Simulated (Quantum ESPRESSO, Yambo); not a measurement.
Related calculations, starting from TiS3 (P2_1/m).

The database entry behind the starting cell differs from later determinations by our own check (axes up to 0.6 % short), so it need not match the best structure at ambient conditions.

```cif
data_structure
_symmetry_space_group_name_H-M 'P 1'
_symmetry_Int_Tables_number 1
_cell_length_a 4.9476
_cell_length_b 3.3787
_cell_length_c 8.7479
_cell_angle_alpha 90.000
_cell_angle_beta 97.617
_cell_angle_gamma 90.000
_cell_volume 144.94
loop_
_atom_site_label
_atom_site_type_symbol
_atom_site_fract_x
_atom_site_fract_y
_atom_site_fract_z
_atom_site_occupancy
Ti1 Ti 0.28510 0.25000 0.15152 1
Ti2 Ti 0.71490 0.75000 0.84848 1
S3 S 0.46858 0.25000 0.68044 1
S4 S 0.53142 0.75000 0.31956 1
S5 S 0.76208 0.25000 0.05103 1
S6 S 0.23792 0.75000 0.94897 1
S7 S 0.88081 0.25000 0.67917 1
S8 S 0.11919 0.75000 0.32083 1
```

Geometry: measured (diffraction); atoms relaxed with LDA. The runs that relaxed it are not among those shown.

G0W0 on LDA (4×4×2 mesh, Godby-Needs plasmon pole) with the screening cutoff raised and the other setting held. Program: Yambo 5.3.0.

```tsv
run	1000 × cutoff^(−3/2) (eV^(−3/2))	G0W0 gap (eV)
101 bands, screening to 149.7 eV	0.546	1.063
101 bands, screening to 122.5 eV	0.7376	1.038
101 bands, screening to 95.2 eV	1.077	1.028
101 bands, screening to 27.2 eV	7.049	1.043
```

Fit the values against 1000 × cutoff^(−3/2) by a straight line and predict the withheld run, 101 bands, screening to 47.6 eV (1000 × cutoff^(−3/2) = 3.045). How good is the prediction?

Least squares: the means are x = 2.352 and y = 1.043 eV; Σ(x − x̄)(y − ȳ) = -0.007278 and Σ(x − x̄)² = 29.56, so the slope is -0.0002462.

G0W0: 1.043 −0.00025 x eV, with an r.m.s. residual of 0.013 eV. It predicts 1.043 eV; the run gave 0.966 eV, a miss of −0.077 eV, 80 % of the range of the series. The form is too simple for this series: the cheapest rung is not yet where the law holds.

With all rows in place the slope between neighbours lies between -0.1322 and +0.01922, so the series is no line and its intercept is not to be trusted.

Bands and cutoff are coupled, so one setting never gives the basis limit.

Limits: not at the basis limit; coarse k mesh.

Measured cost of this study's runs, whether or not they are used above (LDA, TiS3, 8 atoms, cutoff 76 Ry), on shared hosts:

| program | run | k-mesh | bands | hardware | wall time |
| --- | --- | --- | --- | --- | --- |
| Quantum ESPRESSO's pw.x | SCF | 4×6×4 | – | 4 MPI ranks of Arm Neoverse V2 | 2.6 min |
| Quantum ESPRESSO's pw.x | states at fixed density | 4×4×2 | 311 | 4 MPI ranks of Arm Neoverse V2 | 3.8 min |

Each time is that of one step. Some steps read the files of earlier runs, which need not all be listed here.

[Paths, hosts, dates, memory and timing lines, banners, echoed tables and standing remarks are left out of the program output.]

[Logs are printed without paths, hosts, clocks, repeated set-up lines and the standing remarks that a program may print on its own settings, such as how far it seeks lower states.]

[Runs of the session that timed out or met a known fault of the program may be left out.]

[Hosts, paths, dates, database ids (printed as entryN), source tags and the programs' standing remarks are cut or masked in the printed files.]

[This study's Quantum ESPRESSO runs used version 7.5.]
